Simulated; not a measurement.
## From LDA to G0W0: ZrTiO4 (P2_12_12)

Aim: the quasiparticle gap of ZrTiO4 (P2_12_12), starting from LDA.

Program: an electronic-structure code. Level of theory: LDA, then G0W0 on it, plane waves, PAW. Results are calculated unless marked as measured.

## 1. Set-up

It takes space group P2_12_12 (No. 18, orthorhombic). Conventional cell: a = 4.743 Å, b = 5.104 Å, c = 5.651 Å, α = 90.00°, β = 90.00°, γ = 90.00°. Nearest to Zr lie 6 O at 2.03 to 2.21 Å. Nearest to Ti lie 6 O at 1.90 to 2.06 Å. Nearest to O lie 2 Ti at 1.90 to 2.02 Å and 1 Zr at 2.21 Å. Nearest to O lie 2 Zr at 2.03 to 2.06 Å and 1 Ti at 2.06 Å. Farther neighbours and most contacts between anions are not listed.

The cell and positions are those that the Materials Project relaxed with its own functionals (PBE, PBE+U or r2SCAN), kept fixed. At the settings of the band run the largest force is still 0.14 eV/Å.

The logs state that the PAW files were generated under PBE.

## 2. The LDA band structure

Levels along a band path and on the mesh show where this functional puts the band edges.

This step: DFT, LDA, plane waves, PAW; PAW set soft_1.

The input, input.yaml:

```yaml
crystal:
  lattice:
    - [4.74274337, 0.0, 0.0]
    - [0.0, 5.10380047, 0.0]
    - [0.0, 0.0, 5.65073233]
  atoms:
    - { symbol: Zr, position: [0.0, 0.5, 0.42203222] }
    - { symbol: Zr, position: [0.5, 0.0, 0.57796778] }
    - { symbol: Ti, position: [0.0, 0.0, 0.07107427] }
    - { symbol: Ti, position: [0.5, 0.5, 0.92892573] }
    - { symbol: O, position: [0.73671485, 0.17688986, 0.87517424] }
    - { symbol: O, position: [0.76328515, 0.67688986, 0.12482576] }
    - { symbol: O, position: [0.23671485, 0.32311014, 0.12482576] }
    - { symbol: O, position: [0.26328515, 0.82311014, 0.87517424] }
    - { symbol: O, position: [0.28320287, 0.33981253, 0.64871139] }
    - { symbol: O, position: [0.21679713, 0.83981253, 0.35128861] }
    - { symbol: O, position: [0.78320287, 0.16018747, 0.35128861] }
    - { symbol: O, position: [0.71679713, 0.66018747, 0.64871139] }
kpoints:
  mp_grid: { grid: [6, 4, 4] }
  band_path:
    path:
      - [[0.0, 0.0, 0.0], [0.5, 0.0, 0.0], [0.5, 0.5, 0.0], [0.0, 0.5, 0.0], [0.0, 0.0, 0.0], [0.0, 0.0, 0.5], [0.5, 0.0, 0.5], [0.5, 0.5, 0.5], [0.0, 0.5, 0.5], [0.0, 0.0, 0.5]]
      - [[0.5, 0.0, 0.0], [0.5, 0.0, 0.5]]
      - [[0.0, 0.5, 0.0], [0.0, 0.5, 0.5]]
      - [[0.5, 0.5, 0.0], [0.5, 0.5, 0.5]]
    npoints: 10
hamiltonian:
  xc: lda
  pseudopotentials: { kind: paw, paw: { folder: soft_1 }, xc_functional: pbe }
scf:
  occupations: { method: fermi_dirac, width: 0.02 }
  n_extra_bands: 8
output:
  eigenvalues: true
  forces: true
  stress: true
  write_density: true
  write_potential: true
  elf: true
  volumetric_format: npy
```

Started as:

```console
dft run input.yaml --threads 3 --pin off --max-ram 92160MiB --backend cuda --events-out ev --progress --plain --runs-dir out --devices 1 --max-vram 13GiB
```

Numbers of over 12 decimals in the logs are rounded to 6 here.

The log of the run:

```text
scf.n_extra_bands = 8 over 48 filled bands (N_el = 96.0): the run solves 56 bands
GPUs: using 1 of 1 available (devices: 1).
Engine: dft, x86_64-unknown-linux-gnu
Pseudopotentials: kind: paw
Pseudopotential: Zr, paw, valence charge 12, recommended cutoff 420 eV (normal), soft_1/Zr.paw
Pseudopotential: Ti, paw, valence charge 12, recommended cutoff 420 eV (normal), soft_1/Ti.paw
Pseudopotential: O, paw, valence charge 6, recommended cutoff 420 eV (normal), soft_1/O.paw
Functional definition: SPW92
  exchange = slater_x
  correlation = pw_c
device memory: the entry about to start is reckoned to put 3.3 GiB on a device that reports 33.7 GiB free (of which the cap on the GPU budget leaves the run 13.0 GiB)
GPU FFT provider: cuFFT
GPU libraries: cuBLAS 13.8.2, cuFFT 12.4.0, cuSOLVER 12.3.4
Crystal: 12 atoms, lattice volume = 136.782 Å³
Basis set: ecut = 420 eV, 2673 PW (Γ)
Bands: 56, of which v1, the nominal top of the filled ones, is band 48 counted from 1 (47 counted from 0)
Symmetry: 4 space group operations
Space group: P21212 (ITA 18), of the structure as read, at distance tolerance 5.2e-5 Å
k-points: 36 of 96 (time reversal used)
Non-local potential: Zr, projectors of the file, l = 0: 3, l = 1: 2, l = 2: 2, l = 3: 1
Non-local potential: Ti, projectors of the file, l = 0: 3, l = 1: 2, l = 2: 3, l = 3: 1
Non-local potential: O, projectors of the file, l = 0: 2, l = 1: 2, l = 2: 1
PAW form: soft (Blöchl's): semilocal exchange-correlation on the pseudo side does not see the compensation charge
PAW frozen core: Zr, regenerated for the run's functional, and the local potential with it (the file was generated under x = pbe(κ = 0.804, μ = 0.219515), c = pbe(β = 0.066725))
PAW frozen core: Ti, regenerated for the run's functional, and the local potential with it (the file was generated under x = pbe(κ = 0.804, μ = 0.219515), c = pbe(β = 0.066725))
PAW frozen core: O, regenerated for the run's functional, and the local potential with it (the file was generated under x = pbe(κ = 0.804, μ = 0.219515), c = pbe(β = 0.066725))
PAW one-centre angular grid: Zr, 590 points (default); XC on 64 Gauss nodes
PAW one-centre angular grid: Ti, 590 points (default); XC on 64 Gauss nodes
PAW one-centre angular grid: O, 110 points (default); XC on 64 Gauss nodes
Initial density: superposition of atomic densities (chi_scale 0.1, normalization cell, long waves kept (reshape's long-wave potential 0.06 eV rms))
Initial wavefunctions: pseudopotential atomic-orbital guess
GPU buffer pool allocated for 46080 grid points (all kernels)
GPU transforms: local potential and band sums: pruned to the plane-wave sphere, on 32×36×40
Functional: x = slater, c = lda
SCF iter   1: F=—  HF=-17517.800861 eV  |F-HF|=—  |Δ(HF+E_count)|=         —  Δρ=5.66e-2  dr2=4.52e0  ethr=3.10e-3  ⟨swp⟩=5.0  Hψ=6875  notcnv=0
preconditioner: auto → Resta (q_TF=auto, 2.572 Å⁻¹)  ε∞=5.5  [insulator: Δε(μ)=2.920 eV  Ē_g=12.986 eV  σ=0.020 eV  W_gap=1.00  n_scr=34 (ndim 8)  ℏωp=27.7 eV  f_vac=0.000  D(μ)=0.00/eV (n_scr^D=0)  ε∞_Penn≈5.5]
SCF iter   2: F=—  HF=-17517.191732 eV  |F-HF|=—  |Δ(HF+E_count)|=   6.09e-1  Δρ=3.11e-2  dr2=1.31e0  ethr=3.10e-3  ⟨swp⟩=3.0  Hψ=3892  notcnv=0  defer=83
SCF iter   3: F=—  HF=-17516.931371 eV  |F-HF|=—  |Δ(HF+E_count)|=   2.60e-1  Δρ=9.66e-3  dr2=1.43e-1  ethr=1.36e-3  ⟨swp⟩=2.9  Hψ=3078  notcnv=0  defer=83
SCF iter   4: F=—  HF=-17516.905180 eV  |F-HF|=—  |Δ(HF+E_count)|=   2.62e-2  Δρ=2.87e-3  dr2=1.13e-2  ethr=1.49e-4  ⟨swp⟩=2.0  Hψ=3211  notcnv=0  defer=83
SCF iter   5: F=—  HF=-17516.904403 eV  |F-HF|=—  |Δ(HF+E_count)|=   7.77e-4  Δρ=4.82e-4  dr2=4.66e-4  ethr=1.17e-5  ⟨swp⟩=2.3  Hψ=3141  notcnv=0  defer=81
SCF iter   6: F=—  HF=-17516.904505 eV  |F-HF|=—  |Δ(HF+E_count)|=   1.02e-4  Δρ=1.46e-4  dr2=3.30e-5  ethr=4.85e-7  ⟨swp⟩=2.0  Hψ=2994  notcnv=0  defer=81
SCF iter   7: F=—  HF=-17516.904799 eV  |F-HF|=—  |Δ(HF+E_count)|=   2.94e-4  Δρ=3.50e-5  dr2=1.60e-6  ethr=3.44e-8  ⟨swp⟩=2.1  Hψ=2974  notcnv=0  defer=81
SCF iter   8: F=—  HF=-17516.904799 eV  |F-HF|=—  |Δ(HF+E_count)|=   2.20e-7  Δρ=1.72e-5  dr2=3.17e-7  ethr=1.67e-9  ⟨swp⟩=2.0  Hψ=3085  notcnv=0  defer=81
SCF iter   9: F=-17516.904799 eV  HF=-17516.904799 eV  |F-HF|=5.70e-9  |Δ(HF+E_count)|=   4.35e-8  Δρ=4.07e-6  dr2=1.52e-8  ethr=1.04e-10  ⟨swp⟩=19.0  Hψ=23280  notcnv=0
SCF 1 converged in 9 iterations: F = -17516.904799 eV  dr2 = 1.52e-8
  greatest PAW one-centre occupation: 0.998 electrons in one spin orbital (limit 2), on the Ti atom at site 3 (counted from 0), in its partial waves of l = 0
device memory: the entry about to start is reckoned to put 2.8 GiB on a device that reports 33.6 GiB free (of which the cap on the GPU budget leaves the run 13.0 GiB)
NSCF: frozen V_eff on 124 k-points
SCF converged after 9 iterations
Free energy (F): -17516.904799 eV
Harris-Foulkes:  -17516.904799 eV  (|F-HF|=5.70e-9)
Internal energy: -17516.904799 eV  (E = F + TS)
E sigma→0 (E₀):  -17516.904799 eV
Fermi energy:    9.961992 eV
--- Per-component energies (eV) ---
  E_band       = -637.261411
  E_kinetic    = 2527.388240
  E_local      = -5803.990452  (includes V_loc(G=0)·N_el)
  E_nonlocal   = 707.943413
  E_hartree    = 2100.319631
  E_xc         = -1102.558822
  E_vxc        = -1381.667519  (∫ρ·V_xc dr)
  E_paw        = -8911.390309  (= ΣΔE_a)
  E_vpaw       = -887.582955  (= ΣTr[D̂ρ^β])
  E_aug_tail   = 0.006142  (compensation charges beyond the density's cutoff)
  E_ewald      = -7036.790716
  E_core_change = 2.168073  (= ΣΔE_core)
  E_smearing   = -0.000000  (= −TS)
  E_closure    = -0.000000  (closes the sum)
  Σ components = -17516.904799   (vs F -17516.904799, Δ=0.00e0)
--- Forces (eV/Å), atoms counted from 1 ---
  atom   1  Zr     0.00000000     0.00000000    -0.06270614
  atom   2  Zr     0.00000000    -0.00000000     0.06270614
  atom   3  Ti     0.00000000    -0.00000000    -0.04709805
  atom   4  Ti     0.00000000     0.00000000     0.04709805
  atom   5  O     -0.00367147    -0.03377637     0.13141596
  atom   6  O      0.00367147    -0.03377637    -0.13141596
  atom   7  O     -0.00367147     0.03377637    -0.13141596
  atom   8  O      0.00367147     0.03377637     0.13141596
  atom   9  O      0.06864907    -0.01607396    -0.04373438
  atom  10  O     -0.06864907    -0.01607396     0.04373438
  atom  11  O      0.06864907     0.01607396     0.04373438
  atom  12  O     -0.06864907     0.01607396    -0.04373438
  max |Σ_I F_I| component: 2.78e-17 eV/Å
--- Stress (GPa, compression-positive) ---
       -8.240323       0.000000       0.000000
        0.000000      -8.758145      -0.000000
        0.000000      -0.000000      -8.001160
  P = ⅓ Tr σ = -8.3332 GPa (-83.332 kbar)
--- Band table (eV; the first three rows and the last of 36) ---
  k-point 0: bands = [... 44 lower, 8.1685, 8.3061, 8.5737, 8.6254, 11.2992, 11.6147, 11.6785, 12.1845, ... 4 higher]
  k-point 1: bands = [... 44 lower, 7.9477, 8.1289, 8.5455, 8.5693, 11.3332, 11.6961, 11.7924, 12.2294, ... 4 higher]
  k-point 2: bands = [... 44 lower, 7.7154, 7.7757, 8.4794, 8.5725, 11.3753, 11.8186, 11.9630, 12.1298, ... 4 higher]
  k-point 35: bands = [... 44 lower, 7.8840, 7.8840, 7.9130, 7.9130, 11.7871, 11.7871, 11.8281, 11.8281, ... 4 higher]
```

Wall time 15 s (1 × NVIDIA H100 80GB HBM3 (shared by 6 runs) with 3 threads of AMD EPYC 7R13 (Zen 3), shared host); peak memory 1.1 GiB; 18 s of CPU time.

In the SCF lines HF is the Harris–Foulkes energy and dr2 the Hartree energy of the density residual, in eV; the loop may stop once dr2 is under the threshold and the program's other checks hold. Hψ counts applications of the Hamiltonian.

Numbers from this step:

| Quantity | Value |
| --- | --- |
| pressure | -8.333 GPa |
| filled bands | 48 |
| gap | 2.674 eV |
| valence top at | Γ |
| conduction bottom at | Γ |
| least direct gap | 2.674 eV |

Over mesh and path the gap is 2.674 eV, direct, at k = Γ. The pressure in this cell is -8 GPa; the cell is kept.

The electronic bands at the labelled points (eV, zero at the top of the highest nominally filled band):

| point | band 45 | band 46 | band 47 | band 48 | band 49 | band 50 | band 51 | band 52 |
| --- | --- | --- | --- | --- | --- | --- | --- | --- |
| Γ | -0.46 | -0.32 | -0.05 | 0.00 | 2.67 | 2.99 | 3.05 | 3.56 |
| halfway | -0.56 | -0.47 | -0.30 | -0.08 | 2.80 | 3.08 | 3.19 | 3.56 |
| X | -0.35 | -0.35 | -0.22 | -0.22 | 3.08 | 3.08 | 3.61 | 3.61 |
| halfway | -0.50 | -0.50 | -0.29 | -0.29 | 3.07 | 3.07 | 3.50 | 3.50 |
| S | -0.36 | -0.36 | -0.34 | -0.34 | 3.18 | 3.18 | 3.28 | 3.28 |
| halfway | -0.56 | -0.56 | -0.16 | -0.16 | 2.99 | 2.99 | 3.42 | 3.42 |
| Y | -0.41 | -0.41 | -0.15 | -0.15 | 2.77 | 2.77 | 3.61 | 3.61 |
| halfway | -0.60 | -0.19 | -0.14 | -0.13 | 2.76 | 2.90 | 3.28 | 3.54 |
| Γ | -0.46 | -0.32 | -0.05 | 0.00 | 2.67 | 2.99 | 3.05 | 3.56 |
| halfway | -0.68 | -0.50 | -0.08 | -0.06 | 2.71 | 3.07 | 3.17 | 3.60 |
| Z | -0.91 | -0.85 | -0.15 | -0.05 | 2.75 | 3.19 | 3.34 | 3.50 |
| halfway | -0.82 | -0.58 | -0.35 | -0.30 | 2.80 | 3.12 | 3.33 | 3.48 |
| U | -0.54 | -0.54 | -0.30 | -0.30 | 2.97 | 2.97 | 3.36 | 3.36 |
| halfway | -0.66 | -0.66 | -0.49 | -0.49 | 2.98 | 2.98 | 3.35 | 3.35 |
| R | -0.74 | -0.74 | -0.71 | -0.71 | 3.16 | 3.16 | 3.20 | 3.20 |
| halfway | -0.83 | -0.83 | -0.31 | -0.31 | 2.95 | 2.95 | 3.43 | 3.43 |
| T | -0.45 | -0.45 | -0.28 | -0.28 | 2.90 | 2.90 | 3.58 | 3.58 |
| halfway | -0.90 | -0.51 | -0.21 | -0.20 | 2.80 | 3.01 | 3.47 | 3.52 |
| Z | -0.91 | -0.85 | -0.15 | -0.05 | 2.75 | 3.19 | 3.34 | 3.50 |
| jump to X | -0.35 | -0.35 | -0.22 | -0.22 | 3.08 | 3.08 | 3.61 | 3.61 |
| halfway | -0.61 | -0.61 | -0.21 | -0.21 | 3.02 | 3.02 | 3.49 | 3.49 |
| U | -0.54 | -0.54 | -0.30 | -0.30 | 2.97 | 2.97 | 3.36 | 3.36 |
| jump to Y | -0.41 | -0.41 | -0.15 | -0.15 | 2.77 | 2.77 | 3.61 | 3.61 |
| halfway | -0.46 | -0.46 | -0.17 | -0.17 | 2.83 | 2.83 | 3.58 | 3.58 |
| T | -0.45 | -0.45 | -0.28 | -0.28 | 2.90 | 2.90 | 3.58 | 3.58 |
| jump to S | -0.36 | -0.36 | -0.34 | -0.34 | 3.18 | 3.18 | 3.28 | 3.28 |

ELF in the ac plane at fractional y = 0.000, with atoms of Zr and Ti within 0.2 Å of it. It is the smooth field of the valence electrons, not physical close to the nuclei.

Ten even steps from '0' (0.01) to '9' (0.76), each cell a mean:
```
74257410266326
11488620378721
02577410257741
01343223224420
00111599831100
00004997981000
00005962892000
01223897972220
03663489734751
04896222238972
14898410269972
12576300146631
64122100012125
98400000000169
79500000000289
99412100122169
```
Columns run along a (4.7 Å), rows up along c (5.7 Å). Atoms in or near the plane, at fractional coordinates: Zr at (0.50, 0.58), Ti at (0.00, 0.07).

Valence density in the ac plane at fractional y = 0.000, with atoms of Zr and Ti within 0.2 Å of it. It is the smooth field of the valence electrons, not physical close to the nuclei.

Values in e/Å³, 16 rows by 14 columns, each cell a mean:
```
 2  1  1  0  0  0  0  0  0  0  0  0  1  2
 0  0  0  0  0  0  0  0  0  0  0  0  0  0
 0  0  0  0  0  0  0  0  0  0  0  0  0  0
 0  0  0  0  0  0  0  0  0  0  0  0  0  0
 0  0  0  0  0  1  2  2  1  1  0  0  0  0
 0  0  0  0  1  2  4  4  3  1  0  0  0  0
 0  0  0  0  1  3  4  4  4  2  0  0  0  0
 0  0  0  0  1  2  4  4  3  1  0  0  0  0
 0  0  0  0  0  1  2  2  1  1  0  0  0  0
 0  0  0  1  0  0  0  0  0  0  1  1  0  0
 0  0  1  1  0  0  0  0  0  0  1  1  0  0
 0  0  0  0  0  0  0  0  0  0  0  0  0  0
 2  1  0  0  0  0  0  0  0  0  0  0  1  1
 7  4  1  0  0  0  0  0  0  0  0  0  2  6
11  7  2  0  0  0  0  0  0  0  0  1  3  9
 8  5  1  0  0  0  0  0  0  0  0  0  2  7
```
Columns run along a (4.7 Å), rows up along c (5.7 Å). Atoms in or near the plane, at fractional coordinates: Zr at (0.50, 0.58), Ti at (0.00, 0.07).

[end of part 1 of 2]

[Paths, hosts, dates, memory and timing lines, banners, echoed tables and standing remarks are left out of the program output.]

[Logs are printed without paths, hosts, clocks, repeated set-up lines and the standing remarks that a program may print on its own settings, such as how far it seeks lower states.]

[Runs of the session that timed out or met a known fault of the program may be left out.]

[Cells called generated may have been cut or substituted from an entry of the Crystallography Open Database or the Materials Project.]

[Hosts, paths, dates, database ids (printed as entryN), source tags and the programs' standing remarks are cut or masked in the printed files.]

[Where an RPA ε∞ is given, it is that of the G0W0 mesh and is not shown converged in it. Names of k-points follow the symmetry that the program found, which can be lower than the space group named. Band edges on a path are those of the sampled points; other points can move an edge, and change direct to indirect where valleys lie close.]

[Hybrid gaps are those of their k-mesh and are not shown converged in it.]
